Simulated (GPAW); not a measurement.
Consider Sr2NCl (R-3m).

```cif
data_structure
_symmetry_space_group_name_H-M 'P 1'
_symmetry_Int_Tables_number 1
_cell_length_a 7.3188
_cell_length_b 7.3188
_cell_length_c 7.3188
_cell_angle_alpha 30.812
_cell_angle_beta 30.812
_cell_angle_gamma 30.812
_cell_volume 91.22
loop_
_atom_site_label
_atom_site_type_symbol
_atom_site_fract_x
_atom_site_fract_y
_atom_site_fract_z
_atom_site_occupancy
Sr1 Sr 0.76920 0.76920 0.76920 1
Sr2 Sr 0.23080 0.23080 0.23080 1
Cl3 Cl 0.00000 0.00000 0.00000 1
N4 N 0.50000 0.50000 0.50000 1
```

Absorber: atom 4, with 6 Sr at 2.61 Å (octahedral, site symmetry -3m). Method: GPAW, LDA, full core hole (charged cell), 12-atom cell with 6.7 Å between holes, 3×3×3 k points, dipole transitions, Gaussian full width 0.9 eV up to 4 eV, rising linearly to 3.5 eV at 25 eV.

Predict the near-edge structure at the N K edge.

Main maxima up to 24 eV above the zero (height): 2.7 eV (2.79), 5.6 eV (1.69), 10.3 eV (1.10) and 21.5 eV (0.91). A K edge sees empty p states on the absorber. The total-energy difference plus the lowest empty eigenvalue puts the zero at 400.00 eV. One term is added: -7.76 eV, since the hole is spin-paired here and a spin-polarised one costs that much less in the free atom (computed apart). The photon energy is then 392.24 eV. The functional and the charged cell's background leave an error in such absolute values: in the free atom LDA prices this hole 3.5 eV below PBE (computed apart), and PBE is itself good to a few eV.

The N K spectrum (energy from the lowest empty level; intensity scaled to a mean of 1 over the first 20 eV; polarised curves are means over the symmetry-equivalent atoms):

```
E (eV)  isotropic  ε ⊥ c  ε ∥ c
 -2.00       0.00   0.00   0.00
 -1.25       0.00   0.00   0.00
 -0.50       0.00   0.00   0.00
  0.25       0.09   0.07   0.14
  1.00       0.52   0.42   0.70
  1.75       1.27   0.97   1.87
  2.50       2.68   2.51   3.02
  3.25       1.81   1.89   1.65
  4.00       1.18   1.33   0.86
  4.75       1.47   1.44   1.53
  5.50       1.69   1.75   1.57
  6.25       1.63   1.77   1.36
  7.00       1.19   1.19   1.21
  7.75       0.64   0.63   0.67
  8.50       0.70   0.76   0.56
  9.25       0.94   1.02   0.77
 10.00       1.08   1.23   0.78
 10.75       1.07   1.24   0.75
 11.50       0.95   0.96   0.93
 12.25       0.83   0.72   1.07
 13.00       0.75   0.61   1.02
 13.75       0.69   0.58   0.90
 14.50       0.62   0.56   0.75
 15.25       0.60   0.57   0.65
 16.00       0.64   0.64   0.64
 16.75       0.71   0.72   0.69
 17.50       0.74   0.76   0.70
 18.25       0.73   0.76   0.68
 19.00       0.73   0.77   0.66
 19.75       0.77   0.82   0.68
 20.50       0.85   0.89   0.77
 21.25       0.90   0.92   0.88
 22.00       0.90   0.87   0.96
 22.75       0.83   0.77   0.95
 23.50       0.75   0.69   0.87
 24.25       0.68   0.63   0.76
 25.00       0.63   0.61   0.66
 25.75       0.60   0.61   0.60
 26.50       0.61   0.62   0.59
 27.25       0.63   0.64   0.59
 28.00       0.65   0.67   0.59
 28.75       0.65   0.70   0.57
 29.50       0.65   0.71   0.54
```

The mesh is coarse (0.37 Å⁻¹ between points), so small maxima may be mesh ripples. The structure is a published determination, not relaxed.

Run times and hardware (GPAW, LDA, Sr2NCl, cutoff 500 eV), all on 2 MPI ranks of Arm Neoverse V2, shared host:

| run | atoms | k-mesh | spectrum's k-mesh | empty bands | core hole | wall time |
| --- | --- | --- | --- | --- | --- | --- |
| SCF | 4 | 7×7×7 | – | – | – | 1.8 min |
| core-level spectrum | 12 | 3×3×2 | 3×3×3 | 165 | FCH | 5.5 min |

[Banner, clock and machine lines of the logs are left out without a mark of their own.]

[Logs are printed without paths, hosts, clocks, repeated set-up lines and the standing remarks that a program may print on its own settings, such as how far it seeks lower states.]

[Hosts, paths, dates, database ids (printed as entryN), source tags and the programs' standing remarks are cut or masked in the printed files.]

[Lists of maxima count a maximum above −3 eV only where it reaches 4 % of the highest in the window and stands out from its surroundings by 2 % of it (1.5 % where it reaches 55 %); shoulders and weaker maxima are passed over, and of the rest the first, up to two pre-edge ones and the few strongest are named.]
